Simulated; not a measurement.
## KCoF3: which magnetic order is lowest

Aim: find out whether KCoF3 carries moments, and which collinear order costs least.

Calculated with an electronic-structure code; PBE with U = 3.5 eV on Co d; plane-wave spin-polarised DFT, collinear, PAW, self-consistent single point; PAW set soft_1.

Most raw output is cut from this account.

## Step 1: Starting point

Symmetry: Pm-3m, No. 221, cubic system. The conventional cell has a = 4.071 Å, b = 4.071 Å, c = 4.071 Å, α = 90.00°, β = 90.00°, γ = 90.00°. K has 12 F at 2.88 Å nearest. Co has 6 F at 2.04 Å nearest. Nearest to F lie 2 Co at 2.04 Å and 4 K at 2.88 Å. Farther neighbours and most contacts between anions are not listed.

## Step 2: Start 1: ferro +

A self-consistent run from these starting moments shows which magnetic state they lead to.

All moments start parallel, the simplest order.

File input.yaml:

```yaml
crystal:
  lattice:
    - [4.071, 0.0, 0.0]
    - [0.0, 4.071, 0.0]
    - [0.0, 0.0, 4.071]
  atoms:
    - { symbol: K, position: [0.0, 0.0, 0.0] }
    - { symbol: Co, position: [0.5, 0.5, 0.5], spin: 3.0 }
    - { symbol: F, position: [0.0, 0.5, 0.5] }
    - { symbol: F, position: [0.5, 0.0, 0.5] }
    - { symbol: F, position: [0.5, 0.5, 0.0] }
magnetization:
  spin_polarized: true
kpoints:
  mp_grid: { grid: [6, 6, 6] }
hamiltonian:
  xc: pbe
  hubbard:
    sites: [{ species: Co, l: d, u_eff: 3.5 }]
    projectors: ortho-atomic
  pseudopotentials: { kind: paw, paw: { folder: soft_1 } }
scf:
  occupations: { method: fermi_dirac, width: 0.05 }
checkpoint:
  write: ground.run
  compress: false
  write_wavefunctions: false
  write_every: 100000
```

Launch:

```bash
dft run input.yaml --threads 4 --pin off --max-ram 8192MiB --backend cpu --events-out ev --progress --plain --runs-dir out
```

Run time: 17 s. Hardware: 4 threads of AMD EPYC 9R14 (Zen 4), shared host; peak memory 0.96 GiB; 62 s of CPU time.

Site moment by atom:

```csv
atom,site moment (μB)
K1,0.00
Co2,2.62
F3,0.06
F4,0.06
F5,0.06
```

The run ends ferromagnetic, with moments up to 2.62 μB.

## Step 3: Start 2: antiferro q=(0,0,1/2) +−

Wavevectors q are in fractions of the reciprocal vectors of the first cell as typed.

Now an order with opposed moments, at the same cutoff and smearing.

To compare like with like, the orbital state of the lowest run so far is carried over.

This order needs a doubled cell of 10 atoms.

File input.yaml:

```yaml
crystal:
  lattice:
    - [4.071, 0.0, 0.0]
    - [0.0, 4.071, 0.0]
    - [0.0, 0.0, 8.142]
  atoms:
    - { symbol: K, position: [0.0, 0.0, 0.0] }
    - { symbol: K, position: [0.0, 0.0, 0.5] }
    - { symbol: Co, position: [0.5, 0.5, 0.25], spin: 3.0 }
    - { symbol: Co, position: [0.5, 0.5, 0.75], spin: -3.0 }
    - { symbol: F, position: [0.0, 0.5, 0.25] }
    - { symbol: F, position: [0.0, 0.5, 0.75] }
    - { symbol: F, position: [0.5, 0.0, 0.25] }
    - { symbol: F, position: [0.5, 0.0, 0.75] }
    - { symbol: F, position: [0.5, 0.5, 0.0] }
    - { symbol: F, position: [0.5, 0.5, 0.5] }
magnetization:
  spin_polarized: true
kpoints:
  mp_grid: { grid: [6, 6, 3] }
hamiltonian:
  xc: pbe
  hubbard:
    occupation_matrices:
      a1_more:
        matrix:
          - [0.9964, 0.0, 0.0, 0.0, 0.0]
          - [0.0, 0.998, 0.0, 0.0, 0.0]
          - [0.0, 0.0, 0.998, 0.0, 0.0]
          - [0.0, 0.0, 0.0, 0.9964, 0.0]
          - [0.0, 0.0, 0.0, 0.0, 0.998]
      a1_less:
        matrix:
          - [0.1315, 0.0758, 0.0758, 0.0, -0.1517]
          - [0.0758, 0.6509, -0.3064, 0.1313, -0.3064]
          - [0.0758, -0.3064, 0.6509, -0.1313, -0.3064]
          - [0.0, 0.1313, -0.1313, 0.1315, 0.0]
          - [-0.1517, -0.3064, -0.3064, 0.0, 0.6509]
    sites:
      - { site: 2, l: d, u_eff: 3.5, starting_ns: [{ spin: up, occupation_matrix: a1_more }, { spin: down, occupation_matrix: a1_less }] }
      - { site: 3, l: d, u_eff: 3.5, starting_ns: [{ spin: up, occupation_matrix: a1_less }, { spin: down, occupation_matrix: a1_more }] }
    projectors: ortho-atomic
  pseudopotentials: { kind: paw, paw: { folder: soft_1 } }
scf:
  occupations: { method: fermi_dirac, width: 0.05 }
  lower_state_search: "off"
checkpoint:
  write: ground.run
  compress: false
  write_wavefunctions: false
  write_every: 100000
```

Elapsed: 5.5 s, on 4 threads; peak memory 0.82 GiB; 21 s of CPU time.

Site moment by atom:

```csv
atom,site moment (μB)
K1,0.00
K2,0.00
Co3,2.61
Co4,-2.61
F5,0.06
F6,-0.06
F7,0.06
F8,-0.06
F9,0.00
F10,0.00
```

The run ends antiferromagnetic, with moments up to 2.61 μB, 4.48 meV an atom below the first run in free energy.

## Step 4: Run 3 (antiferro q=(1/2,1/2,1/2) +−)

To compare like with like, the orbital state of the lowest run so far is carried over.

The cell is doubled to 10 atoms to hold this order.

This run holds the same structure in another cell (a 4.071 → 8.142 Å, b 4.071 → 5.757 Å, c 8.142 → 5.757 Å, α 90.0 → 60.0°, β 90.0 → 45.0°, γ 90.0 → 45.0°).

File input.yaml:

```yaml
crystal:
  lattice:
    - [8.142, 0.0, 0.0]
    - [4.071, 4.071, 0.0]
    - [4.071, 0.0, 4.071]
  atoms:
    - { symbol: K, position: [0.0, 0.0, 0.0] }
    - { symbol: K, position: [0.5, 0.0, 0.0] }
    - { symbol: Co, position: [0.75, 0.5, 0.5], spin: 3.0 }
    - { symbol: Co, position: [0.25, 0.5, 0.5], spin: -3.0 }
    - { symbol: F, position: [0.5, 0.5, 0.5] }
    - { symbol: F, position: [0.0, 0.5, 0.5] }
    - { symbol: F, position: [0.0, 0.0, 0.5] }
    - { symbol: F, position: [0.5, 0.0, 0.5] }
    - { symbol: F, position: [0.0, 0.5, 0.0] }
    - { symbol: F, position: [0.5, 0.5, 0.0] }
magnetization:
  spin_polarized: true
kpoints:
  mp_grid: { grid: [3, 6, 6] }
hamiltonian:
  xc: pbe
  hubbard:
    occupation_matrices:
      a1_more:
        matrix:
          - [0.9944, 0.0, 0.0, 0.0, 0.0]
          - [0.0, 0.998, 0.0, 0.0, 0.0]
          - [0.0, 0.0, 0.998, 0.0, 0.0]
          - [0.0, 0.0, 0.0, 0.9963, 0.0]
          - [0.0, 0.0, 0.0, 0.0, 0.998]
      a1_less:
        matrix:
          - [0.1373, 0.0729, 0.0729, 0.0, -0.1444]
          - [0.0729, 0.6539, -0.3017, 0.134, -0.3092]
          - [0.0729, -0.3017, 0.6539, -0.134, -0.3092]
          - [0.0, 0.134, -0.134, 0.1328, 0.0]
          - [-0.1444, -0.3092, -0.3092, 0.0, 0.6466]
    sites:
      - { site: 2, l: d, u_eff: 3.5, starting_ns: [{ spin: up, occupation_matrix: a1_more }, { spin: down, occupation_matrix: a1_less }] }
      - { site: 3, l: d, u_eff: 3.5, starting_ns: [{ spin: up, occupation_matrix: a1_less }, { spin: down, occupation_matrix: a1_more }] }
    projectors: ortho-atomic
  pseudopotentials: { kind: paw, paw: { folder: soft_1 } }
scf:
  occupations: { method: fermi_dirac, width: 0.05 }
  lower_state_search: "off"
checkpoint:
  write: ground.run
  compress: false
  write_wavefunctions: false
  write_every: 100000
```

It took 5.3 s on 4 threads; peak memory 0.86 GiB.

Site moment by atom:

```csv
atom,site moment (μB)
K1,0.00
K2,0.00
Co3,2.58
Co4,-2.58
F5,0.00
F6,0.00
F7,0.00
F8,0.00
F9,0.00
F10,0.00
```

The run ends antiferromagnetic, with moments up to 2.58 μB, 12.7 meV an atom below the first run in free energy.

## Step 5: Order 4, typed as antiferro q=(0,1/2,1/2) +−

To compare like with like, the orbital state of the lowest run so far is carried over.

This order needs a doubled cell of 10 atoms.

This run holds the same structure in another cell (a 8.142 → 4.071 Å, b 5.757 → 8.142 Å, α 60.0 → 45.0°, β 45.0 → 90.0°, γ 45.0 → 90.0°).

File input.yaml:

```yaml
crystal:
  lattice:
    - [4.071, 0.0, 0.0]
    - [0.0, 8.142, 0.0]
    - [0.0, 4.071, 4.071]
  atoms:
    - { symbol: K, position: [0.0, 0.0, 0.0] }
    - { symbol: K, position: [0.0, 0.5, 0.0] }
    - { symbol: Co, position: [0.5, 0.0, 0.5], spin: 3.0 }
    - { symbol: Co, position: [0.5, 0.5, 0.5], spin: -3.0 }
    - { symbol: F, position: [0.0, 0.0, 0.5] }
    - { symbol: F, position: [0.0, 0.5, 0.5] }
    - { symbol: F, position: [0.5, 0.75, 0.5] }
    - { symbol: F, position: [0.5, 0.25, 0.5] }
    - { symbol: F, position: [0.5, 0.25, 0.0] }
    - { symbol: F, position: [0.5, 0.75, 0.0] }
magnetization:
  spin_polarized: true
kpoints:
  mp_grid: { grid: [6, 3, 6] }
hamiltonian:
  xc: pbe
  hubbard:
    occupation_matrices:
      a1_more:
        matrix:
          - [0.9936, 0.0, 0.0, 0.0, 0.0]
          - [0.0, 0.998, 0.0, 0.0, 0.0]
          - [0.0, 0.0, 0.998, 0.0, 0.0]
          - [0.0, 0.0, 0.0, 0.9936, 0.0]
          - [0.0, 0.0, 0.0, 0.0, 0.998]
      a1_less:
        matrix:
          - [0.1413, 0.0733, 0.0733, 0.0, -0.1465]
          - [0.0733, 0.6525, -0.3074, 0.1268, -0.3073]
          - [0.0733, -0.3074, 0.6525, -0.1268, -0.3073]
          - [0.0, 0.1268, -0.1268, 0.1412, 0.0]
          - [-0.1465, -0.3073, -0.3073, 0.0, 0.6526]
    sites:
      - { site: 2, l: d, u_eff: 3.5, starting_ns: [{ spin: up, occupation_matrix: a1_more }, { spin: down, occupation_matrix: a1_less }] }
      - { site: 3, l: d, u_eff: 3.5, starting_ns: [{ spin: up, occupation_matrix: a1_less }, { spin: down, occupation_matrix: a1_more }] }
    projectors: ortho-atomic
  pseudopotentials: { kind: paw, paw: { folder: soft_1 } }
scf:
  occupations: { method: fermi_dirac, width: 0.05 }
  lower_state_search: "off"
checkpoint:
  write: ground.run
  compress: false
  write_wavefunctions: false
  write_every: 100000
```

Elapsed: 9.7 s, on 4 threads; peak memory 1 GiB.

The run ends antiferromagnetic, with moments up to 2.59 μB, 8.78 meV an atom below the first run in free energy.

## Step 6: Start 5: antiferro q=(0,0,1/2) +−

An open shell under U can end in several orbital states, so this order is run again from the occupation matrices of the lowest run so far.

input.yaml, the sections that differ from step 5:

```yaml
crystal:
  lattice:
    - [4.071, 0.0, 0.0]
    - [0.0, 4.071, 0.0]
    - [0.0, 0.0, 8.142]
  atoms:
    - { symbol: K, position: [0.0, 0.0, 0.0] }
    - { symbol: K, position: [0.0, 0.0, 0.5] }
    - { symbol: Co, position: [0.5, 0.5, 0.25], spin: 3.0 }
    - { symbol: Co, position: [0.5, 0.5, 0.75], spin: -3.0 }
    - { symbol: F, position: [0.0, 0.5, 0.25] }
    - { symbol: F, position: [0.0, 0.5, 0.75] }
    - { symbol: F, position: [0.5, 0.0, 0.25] }
    - { symbol: F, position: [0.5, 0.0, 0.75] }
    - { symbol: F, position: [0.5, 0.5, 0.0] }
    - { symbol: F, position: [0.5, 0.5, 0.5] }
kpoints:
  mp_grid: { grid: [6, 6, 3] }
# magnetization, hamiltonian, scf, checkpoint: as in step 5
```

Elapsed: 5.6 s, on 4 threads; peak memory 0.82 GiB; 21 s of CPU time.

The run ends antiferromagnetic, with moments up to 2.61 μB, 4.48 meV an atom below the first run in free energy.

It ends on the same state as the earlier run of this order.

## Step 7: Run 6 (ferro +)

An open shell under U can end in several orbital states, so this order is run again from the occupation matrices of the lowest run so far.

File input.yaml:

```yaml
crystal:
  lattice:
    - [4.071, 0.0, 0.0]
    - [0.0, 4.071, 0.0]
    - [0.0, 0.0, 4.071]
  atoms:
    - { symbol: K, position: [0.0, 0.0, 0.0] }
    - { symbol: Co, position: [0.5, 0.5, 0.5], spin: 3.0 }
    - { symbol: F, position: [0.0, 0.5, 0.5] }
    - { symbol: F, position: [0.5, 0.0, 0.5] }
    - { symbol: F, position: [0.5, 0.5, 0.0] }
magnetization:
  spin_polarized: true
kpoints:
  mp_grid: { grid: [6, 6, 6] }
hamiltonian:
  xc: pbe
  hubbard:
    occupation_matrices:
      a1_more:
        matrix:
          - [0.9936, 0.0, 0.0, 0.0, 0.0]
          - [0.0, 0.998, 0.0, 0.0, 0.0]
          - [0.0, 0.0, 0.998, 0.0, 0.0]
          - [0.0, 0.0, 0.0, 0.9936, 0.0]
          - [0.0, 0.0, 0.0, 0.0, 0.998]
      a1_less:
        matrix:
          - [0.1413, 0.0733, 0.0733, 0.0, -0.1465]
          - [0.0733, 0.6525, -0.3074, 0.1268, -0.3073]
          - [0.0733, -0.3074, 0.6525, -0.1268, -0.3073]
          - [0.0, 0.1268, -0.1268, 0.1412, 0.0]
          - [-0.1465, -0.3073, -0.3073, 0.0, 0.6526]
    sites:
      - { site: 1, l: d, u_eff: 3.5, starting_ns: [{ spin: up, occupation_matrix: a1_more }, { spin: down, occupation_matrix: a1_less }] }
    projectors: ortho-atomic
  pseudopotentials: { kind: paw, paw: { folder: soft_1 } }
scf:
  occupations: { method: fermi_dirac, width: 0.05 }
  lower_state_search: "off"
checkpoint:
  write: ground.run
  compress: false
  write_wavefunctions: false
  write_every: 100000
```

Wall time 3.1 s (4 threads); peak memory 0.56 GiB; 11 s of CPU time.

The run ends ferromagnetic, with moments up to 2.62 μB.

It ends on the same state as the earlier run of this order.

## Step 8: Energies of the orders

Lowest of the starts tried; no proof of the ground state. Ranking, by row:

```csv
typed order,final state,order kept,energy over the lowest (meV an atom),energy (meV a magnetic atom),largest moment (μB),net moment (μB a cell),atoms
"antiferro q=(1/2,1/2,1/2) +-",antiferromagnetic,yes,0,0,2.583,0,10
"antiferro q=(0,1/2,1/2) +-",antiferromagnetic,yes,3.92,19.6,2.594,0,10
"antiferro q=(0,0,1/2) +-",antiferromagnetic,yes,8.218,41.09,2.606,0,10
ferro +,ferromagnetic,yes,12.7,63.5,2.619,3,5
```

## Step 9: Against a Heisenberg model

Couplings from a run on the lowest state (constrained moments), the nearest shells, then any above a tenth of the largest J:

```csv
pair,distance (Å),mean J (meV),range within the shell (meV)
Co–Co,4.07,-4.97,0
Co–Co,5.76,-0.0472,0
Co–Co,7.05,-0.00106,0
Co–Co,8.14,0.0554,0
Co–Co,9.10,4.0e-4,0
```

With E = −Σ J e·e over ordered pairs, summed pair by pair out to 9.97 Å, the orders cost (meV a magnetic atom):

```csv
typed order,self-consistent,from the couplings
"antiferro q=(1/2,1/2,1/2) +-",0.0,0.0
"antiferro q=(0,1/2,1/2) +-",19.6,19.1
"antiferro q=(0,0,1/2) +-",41.1,39.0
ferro +,63.5,59.6
```

## Step 10: Outcome

- lowest state found: antiferromagnetic (typed antiferro q=(1/2,1/2,1/2) +−)
- largest site moment in that state: 2.58 μB
- net moment a cell in that state: 0 μB
- next state: antiferromagnetic, 19.6 meV a magnetic atom higher

In words: Of the runs that finished, the antiferromagnetic state from the start «antiferro q=(1/2,1/2,1/2) +−» lies lowest, with moments up to 2.58 μB, 20 meV a magnetic atom below the next, another antiferromagnetic state. The moments on Co change by no more than 2 % between the orders, so they keep their size. The couplings rank the orders as the self-consistent runs do; the largest miss is 3.91 meV, on an order at 63.5 meV.

To bear in mind: Only 4 distinct collinear end states were compared; further patterns, canted and longer-period orders are not in the ranking. The cell is a database entry; whether it is the phase that this substance takes at low temperature was not checked, so the results belong to this structure alone. The program's own search for lower states was off in the run that this rests on.

[Logs and program files are shortened in this print: banners, set-up blocks, solver, clock and traceback lines can be left out without a mark of their own.]

[Logs are printed without paths, hosts, clocks, repeated set-up lines and the standing remarks that a program may print on its own settings, such as how far it seeks lower states.]

[Hosts, paths, dates, database ids (printed as entryN), source tags and the programs' standing remarks are cut or masked in the printed files.]

[Where a cell is said to come from a database of computed structures, the database is the Materials Project.]
